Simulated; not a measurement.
# ZrVF6: parallel and opposed starts, part 2 of 2

Wanted: the moments of ZrVF6 and the energy of each order that was tried.

Plane-wave spin-polarised DFT; first run at LDA with U = 2.56 eV on V d; each input names its own settings.

So far. Step 2 (Run 1 (ferro +)): The run ends ferromagnetic, with moments up to 2.21 μB.

## (3) Order 2, typed as antiferro q=(0,1/2,1/2) +−

Level of this step: LDA with U = 2.56 eV on V d; plane-wave spin-polarised DFT, collinear, default PAW files, self-consistent single point.

Wavevectors q are in fractions of the reciprocal vectors of the first cell as typed.

Now an order with opposed moments, at the same cutoff and smearing.

To compare like with like, the orbital state of the lowest run so far is carried over.

The cell is doubled to 16 atoms to hold this order.

input.yaml reads:

```yaml
crystal:
  lattice:
    - [0.0, 4.0605, 4.0605]
    - [8.121, 0.0, 8.121]
    - [8.121, 4.0605, 4.0605]
  atoms:
    - { symbol: Zr, position: [0.0, 0.0, 0.0] }
    - { symbol: Zr, position: [0.0, 0.5, 0.0] }
    - { symbol: V, position: [0.5, 0.0, 0.5], spin: 2.0 }
    - { symbol: V, position: [0.5, 0.5, 0.5], spin: -2.0 }
    - { symbol: F, position: [0.24575, 0.25425, 0.24575] }
    - { symbol: F, position: [0.24575, 0.75425, 0.24575] }
    - { symbol: F, position: [0.24575, 0.0, 0.75425] }
    - { symbol: F, position: [0.24575, 0.5, 0.75425] }
    - { symbol: F, position: [0.75425, 0.74575, 0.75425] }
    - { symbol: F, position: [0.75425, 0.24575, 0.75425] }
    - { symbol: F, position: [0.75425, 0.0, 0.24575] }
    - { symbol: F, position: [0.75425, 0.5, 0.24575] }
    - { symbol: F, position: [0.24575, 0.74575, 0.75425] }
    - { symbol: F, position: [0.24575, 0.24575, 0.75425] }
    - { symbol: F, position: [0.75425, 0.25425, 0.24575] }
    - { symbol: F, position: [0.75425, 0.75425, 0.24575] }
magnetization:
  spin_polarized: true
kpoints:
  mp_grid: { grid: [6, 3, 6] }
hamiltonian:
  xc: lda
  hubbard:
    occupation_matrices:
      a1_more:
        matrix:
          - [0.1177, 0.0, 0.0, 0.0, 0.0]
          - [0.0, 0.9835, 0.0, 0.0, 0.0]
          - [0.0, 0.0, 0.9835, 0.0, 0.0]
          - [0.0, 0.0, 0.0, 0.1177, 0.0]
          - [0.0, 0.0, 0.0, 0.0, 0.9835]
      a1_less:
        matrix:
          - [0.0968, 0.0, 0.0, 0.0, 0.0]
          - [0.0, 0.0332, 0.0, 0.0, 0.0]
          - [0.0, 0.0, 0.0332, 0.0, 0.0]
          - [0.0, 0.0, 0.0, 0.0968, 0.0]
          - [0.0, 0.0, 0.0, 0.0, 0.0332]
    sites:
      - { site: 2, l: d, u_eff: 2.56, starting_ns: [{ spin: up, occupation_matrix: a1_more }, { spin: down, occupation_matrix: a1_less }] }
      - { site: 3, l: d, u_eff: 2.56, starting_ns: [{ spin: up, occupation_matrix: a1_less }, { spin: down, occupation_matrix: a1_more }] }
    projectors: ortho-atomic
scf:
  occupations: { method: fermi_dirac, width: 0.05 }
  lower_state_search: "off"
checkpoint:
  write: ground.run
  compress: false
  write_wavefunctions: false
  write_every: 100000
```

Command:

```sh
dft run input.yaml --threads 4 --pin off --max-ram 8192MiB --backend cpu --events-out ev --progress --plain --runs-dir out
```

Numbers of over 12 decimals in the logs are rounded to 6 here.

Output:

```text
basis.fft_grid_basis auto: the FFT boxes are laid along the combinations [[1, 0, 0], [0, 1, -1], [-1, 0, 1]] of the cell's own vectors, 5.742, 5.742 and 8.121 Å long. The dense box has 40×40×60 points. Along the cell's own vectors, as sized, it would have 40×80×72, 2.40 times as many. basis.fft_grid_basis: typed keeps the cell's own vectors: state it where this run's energies or levels are differenced outside the engine with another run's, or held beside a run that keeps those vectors.
[...]
Crystal: 16 atoms, lattice volume = 267.793 Å³
Basis set: ecut = 420 eV, 5271 PW (Γ), FFT grids on a1, a2−a3, −a1+a3
Bands: 85, of which v1, the nominal top of the filled ones, is band 67 counted from 1 (66 counted from 0)
Symmetry: 16 space group operations
[...]
k-points: 20 of 108
[...]
Starting moments: Σ|m| = 4 μB on 2 of 16 sites
Starting magnetic order: antiferromagnet; a translation exchanges its spin sublattices: spin-degenerate at every k-point
[...]
SCF iter   1: F=—  HF=-23433.466453 eV  |F-HF|=—  |Δ(HF+E_count)|=         —  Δρ=9.17e-2 (↑9.17e-2 ↓9.17e-2)  dr2=8.98e1  dr2_m=1.81e0  M=0.000 μB ∫|m|=6.168 μB  β_m=1.00  ethr=3.10e-3  ⟨swp⟩=5.3  Hψ=5759  notcnv=0  defer=57
[...]
SCF iter  12: F=-23417.108498 eV  HF=-23417.108498 eV  |F-HF|=7.71e-9  |Δ(HF+E_count)|=   7.89e-7  Δρ=2.38e-6 (↑2.38e-6 ↓2.38e-6)  dr2=4.14e-8  dr2_m=6.05e-10  M=0.000 μB ∫|m|=6.058 μB  ethr=7.46e-11  ⟨swp⟩=3.0  Hψ=3262  notcnv=0
SCF 1 converged in 12 iterations: F = -23417.108498 eV  dr2 = 4.14e-8
[...]
SCF converged after 12 iterations
Magnetization: 0.0000 μB (67.0000 up, 67.0000 down)
Absolute magnetization: 6.0612 μB (∫|ρ↑−ρ↓|, with the PAW one-centre terms)
[...]
Per-site moments (μB) at R_I (Å): [(-0.00848875, 0.823241), (0.00848875, 0.823241), (2.206589, 0.851715), (-2.206589, 0.851715), (0.00281525, 0.823241), (-0.00281525, 0.823241), (0.00132479, 0.823241), (-0.00132479, 0.823241), (0.00281525, 0.823241), (-0.00281525, 0.823241), (0.00132479, 0.823241), (-0.00132479, 0.823241), (0.00281525, 0.823241), (-0.00281525, 0.823241), (0.00281525, 0.823241), (-0.00281525, 0.823241)]
Free energy (F): -23417.108498 eV
[...]
Internal energy: -23417.108498 eV  (E = F + TS)
E sigma→0 (E₀):  -23417.108498 eV
Fermi energy:    5.394413 eV
[...]
--- Specified on-site occupations, and those of the state reported ---
  electrons in the specified blocks: 6.9582 specified, 6.9565 found
  site 2 (l=d) ↑: largest change of an orbital's occupation 0.0014; electrons 3.1859 specified, 3.1838 found; spectral distance 0.0020
  site 3 (l=d) ↓: largest change of an orbital's occupation 0.0014; electrons 3.1859 specified, 3.1838 found; spectral distance 0.0020
[...]
Occupation matrices written to <dir>
```

Elapsed: 10 s, on 4 threads of Arm Neoverse V1, shared host; peak memory 1.3 GiB; 40 s of CPU time.

Site moment by atom:

| atom | site moment (μB) |
| --- | --- |
| Zr1 | -0.01 |
| Zr2 | 0.01 |
| V3 | 2.21 |
| V4 | -2.21 |
| F5 | 0.00 |
| F6 | 0.00 |
| F7 | 0.00 |
| F8 | 0.00 |
| F9 | 0.00 |
| F10 | 0.00 |
| F11 | 0.00 |
| F12 | 0.00 |
| F13 | 0.00 |
| F14 | 0.00 |
| F15 | 0.00 |
| F16 | 0.00 |

The run ends antiferromagnetic, with moments up to 2.21 μB, 0.672 meV an atom below the first run in free energy.

## (4) Run 3 (antiferro q=(0,0,1/2) +−)

The density is converged from the given moments; the state reached depends on that start.

The shells start from the occupation matrices of the lowest run so far, in the hope that the orders share one orbital state.

The cell is doubled to 16 atoms to hold this order.

This run holds the same structure in another cell (b 11.485 → 5.742 Å, c 9.946 → 11.485 Å, α 30.0 → 60.0°, β 54.7 → 60.0°).

input.yaml reads:

```yaml
crystal:
  lattice:
    - [0.0, 4.0605, 4.0605]
    - [4.0605, 0.0, 4.0605]
    - [8.121, 8.121, 0.0]
  atoms:
    - { symbol: Zr, position: [0.0, 0.0, 0.0] }
    - { symbol: Zr, position: [0.0, 0.0, 0.5] }
    - { symbol: V, position: [0.5, 0.5, 0.25], spin: 2.0 }
    - { symbol: V, position: [0.5, 0.5, 0.75], spin: -2.0 }
    - { symbol: F, position: [0.24575, 0.75425, 0.122875] }
    - { symbol: F, position: [0.24575, 0.75425, 0.622875] }
    - { symbol: F, position: [0.24575, 0.75425, 0.377125] }
    - { symbol: F, position: [0.24575, 0.75425, 0.877125] }
    - { symbol: F, position: [0.75425, 0.24575, 0.377125] }
    - { symbol: F, position: [0.75425, 0.24575, 0.877125] }
    - { symbol: F, position: [0.75425, 0.24575, 0.122875] }
    - { symbol: F, position: [0.75425, 0.24575, 0.622875] }
    - { symbol: F, position: [0.24575, 0.24575, 0.377125] }
    - { symbol: F, position: [0.24575, 0.24575, 0.877125] }
    - { symbol: F, position: [0.75425, 0.75425, 0.122875] }
    - { symbol: F, position: [0.75425, 0.75425, 0.622875] }
magnetization:
  spin_polarized: true
kpoints:
  mp_grid: { grid: [6, 6, 3] }
hamiltonian:
  xc: lda
  hubbard:
    occupation_matrices:
      a1_more:
        matrix:
          - [0.1179, 0.0, 0.0, 0.0, 0.0]
          - [0.0, 0.9821, 0.0, 0.0, 0.0]
          - [0.0, 0.0, 0.9838, 0.0, 0.0]
          - [0.0, 0.0, 0.0, 0.1179, 0.0]
          - [0.0, 0.0, 0.0, 0.0, 0.9821]
      a1_less:
        matrix:
          - [0.0969, 0.0, 0.0, 0.0, 0.0]
          - [0.0, 0.0338, 0.0, 0.0, 0.0]
          - [0.0, 0.0, 0.0333, 0.0, 0.0]
          - [0.0, 0.0, 0.0, 0.0969, 0.0]
          - [0.0, 0.0, 0.0, 0.0, 0.0338]
    sites:
      - { site: 2, l: d, u_eff: 2.56, starting_ns: [{ spin: up, occupation_matrix: a1_more }, { spin: down, occupation_matrix: a1_less }] }
      - { site: 3, l: d, u_eff: 2.56, starting_ns: [{ spin: up, occupation_matrix: a1_less }, { spin: down, occupation_matrix: a1_more }] }
    projectors: ortho-atomic
scf:
  occupations: { method: fermi_dirac, width: 0.05 }
  lower_state_search: "off"
checkpoint:
  write: ground.run
  compress: false
  write_wavefunctions: false
  write_every: 100000
```

Output:

```text
[...]
Free energy (F): -23417.108083 eV
[...]
Internal energy: -23417.108083 eV  (E = F + TS)
E sigma→0 (E₀):  -23417.108083 eV
Fermi energy:    5.415092 eV
[...]
--- Specified on-site occupations, and those of the state reported ---
  electrons in the specified blocks: 6.9570 specified, 6.9568 found
[...]
Occupation matrices written to <dir>
[key lines of the parts left out:]
SCF converged after 12 iterations
Magnetization: 0.0000 μB (67.0000 up, 67.0000 down)
```

Run time: 17 s. Hardware: 4 threads; peak memory 1.7 GiB; 68 s of CPU time.

Site moment by atom:

| atom | site moment (μB) |
| --- | --- |
| Zr1 | 0.00 |
| Zr2 | 0.00 |
| V3 | 2.21 |
| V4 | -2.21 |
| F5 | 0.00 |
| F6 | 0.00 |
| F7 | 0.00 |
| F8 | 0.00 |
| F9 | 0.00 |
| F10 | 0.00 |
| F11 | 0.00 |
| F12 | 0.00 |
| F13 | 0.00 |
| F14 | 0.00 |
| F15 | 0.00 |
| F16 | 0.00 |

The run ends antiferromagnetic, with moments up to 2.21 μB, 0.646 meV an atom below the first run in free energy.

## (5) Run 4 (ferro +)

The density is converged from the given moments; the state reached depends on that start.

An open shell under U can end in several orbital states, so this order is run again from the occupation matrices of the lowest run so far.

input.yaml reads:

```yaml
crystal:
  lattice:
    - [0.0, 4.0605, 4.0605]
    - [4.0605, 0.0, 4.0605]
    - [4.0605, 4.0605, 0.0]
  atoms:
    - { symbol: Zr, position: [0.0, 0.0, 0.0] }
    - { symbol: V, position: [0.5, 0.5, 0.5], spin: 2.0 }
    - { symbol: F, position: [0.24575, 0.75425, 0.24575] }
    - { symbol: F, position: [0.24575, 0.75425, 0.75425] }
    - { symbol: F, position: [0.75425, 0.24575, 0.75425] }
    - { symbol: F, position: [0.75425, 0.24575, 0.24575] }
    - { symbol: F, position: [0.24575, 0.24575, 0.75425] }
    - { symbol: F, position: [0.75425, 0.75425, 0.24575] }
magnetization:
  spin_polarized: true
kpoints:
  mp_grid: { grid: [6, 6, 6] }
hamiltonian:
  xc: lda
  hubbard:
    occupation_matrices:
      a1_more:
        matrix:
          - [0.1179, 0.0, 0.0, 0.0, 0.0]
          - [0.0, 0.9821, 0.0, 0.0, 0.0]
          - [0.0, 0.0, 0.9838, 0.0, 0.0]
          - [0.0, 0.0, 0.0, 0.1179, 0.0]
          - [0.0, 0.0, 0.0, 0.0, 0.9821]
      a1_less:
        matrix:
          - [0.0969, 0.0, 0.0, 0.0, 0.0]
          - [0.0, 0.0338, 0.0, 0.0, 0.0]
          - [0.0, 0.0, 0.0333, 0.0, 0.0]
          - [0.0, 0.0, 0.0, 0.0969, 0.0]
          - [0.0, 0.0, 0.0, 0.0, 0.0338]
    sites:
      - { site: 1, l: d, u_eff: 2.56, starting_ns: [{ spin: up, occupation_matrix: a1_more }, { spin: down, occupation_matrix: a1_less }] }
    projectors: ortho-atomic
scf:
  occupations: { method: fermi_dirac, width: 0.05 }
  lower_state_search: "off"
checkpoint:
  write: ground.run
  compress: false
  write_wavefunctions: false
  write_every: 100000
```

Output:

```text
[...]
Crystal: 8 atoms, lattice volume = 133.896 Å³
Basis set: ecut = 420 eV, 2685 PW (Γ)
Bands: 43, of which v1, the nominal top of the filled ones, is band 34 counted from 1 (33 counted from 0)
Symmetry: 16 space group operations
k-points: 30 of 216
[...]
Starting moments: Σ|m| = 2 μB on 1 of 8 sites
[...]
Free energy (F): -11708.548876 eV
[...]
Internal energy: -11708.548876 eV  (E = F + TS)
E sigma→0 (E₀):  -11708.548876 eV
Fermi energy:    5.391456 eV
[...]
--- Specified on-site occupations, and those of the state reported ---
  electrons in the specified blocks: 3.4785 specified, 3.4791 found
[...]
Occupation matrices written to <dir>
[key lines of the parts left out:]
SCF converged after 12 iterations
Magnetization: 3.0000 μB (35.0000 up, 32.0000 down)
```

It took 6 s on 4 threads; peak memory 0.66 GiB.

The run ends ferromagnetic, with moments up to 2.21 μB.

It ends on the same state as the earlier run of this order.

## (6) Ranking

Lowest of the starts tried; no proof of the ground state. Ranking, by row:

| typed order | final state | order kept | energy over the lowest (meV an atom) | energy (meV a magnetic atom) | largest moment (μB) | net moment (μB a cell) | atoms |
| --- | --- | --- | --- | --- | --- | --- | --- |
| antiferro q=(0,1/2,1/2) +- | antiferromagnetic | yes | 0 | 0 | 2.207 | 0 | 16 |
| antiferro q=(0,0,1/2) +- | antiferromagnetic | yes | 0.026 | 0.207 | 2.207 | 0 | 16 |
| ferro + | ferromagnetic | yes | 0.672 | 5.373 | 2.209 | 3 | 8 |

## (7) Do the couplings give these energies?

Couplings from a run on the lowest state (constrained moments), the nearest shells, then any above a tenth of the largest J:

| pair | distance (Å) | mean J (meV) | range within the shell (meV) |
| --- | --- | --- | --- |
| V–V | 5.74 | -0.337 | 0.015 |
| V–V | 8.12 | -0.0930 | 0 |

With E = −Σ J e·e over ordered pairs, summed pair by pair out to 9.95 Å, the orders cost (meV a magnetic atom):

| typed order | self-consistent | from the couplings |
| --- | --- | --- |
| antiferro q=(0,1/2,1/2) +- | 0.0 | 0.0 |
| antiferro q=(0,0,1/2) +- | 0.2 | 0.2 |
| ferro + | 5.4 | 5.3 |

## (8) Outcome

| Item | Value |
| --- | --- |
| lowest state found | antiferromagnetic (typed antiferro q=(0,1/2,1/2) +−) |
| largest site moment in that state | 2.21 μB |
| net moment a cell in that state | 0 μB |
| next state | antiferromagnetic, 0.207 meV a magnetic atom higher |

What this shows: Of the runs that finished, the antiferromagnetic state from the start «antiferro q=(0,1/2,1/2) +−» lies lowest, with moments up to 2.21 μB, 0.21 meV a magnetic atom below the next, another antiferromagnetic state. The two lowest states lie so close that the mesh, the functional or spin–orbit coupling could swap them. The moments on V change by no more than 1 % between the orders, so they keep their size. A coupling run on the lowest state with moments reads a negative rotation (-0.77 meV a cell at q = (-0.50, 0.33, -0.17) of its cell, a point of a coarse mesh), so another order, collinear or not, may lie lower; for orders in the ranking the self-consistent energies outweigh this reading. The couplings rank the orders as the self-consistent runs do; the largest miss is 0.0585 meV, on an order at 5.37 meV.

**Limits.** Only 3 distinct collinear end states were compared; further patterns, canted and longer-period orders are not in the ranking. The cell is a database entry; whether it is the phase that this substance takes at low temperature was not checked, so the results belong to this structure alone. The program's own search for lower states was off in the run that this rests on.

[Logs and program files are shortened in this print: banners, set-up blocks, solver, clock and traceback lines can be left out without a mark of their own.]

[Logs are printed without paths, hosts, clocks, repeated set-up lines and the standing remarks that a program may print on its own settings, such as how far it seeks lower states.]

[Hosts, paths, dates, database ids (printed as entryN), source tags and the programs' standing remarks are cut or masked in the printed files.]

[Where a cell is said to come from a database of computed structures, the database is the Materials Project.]
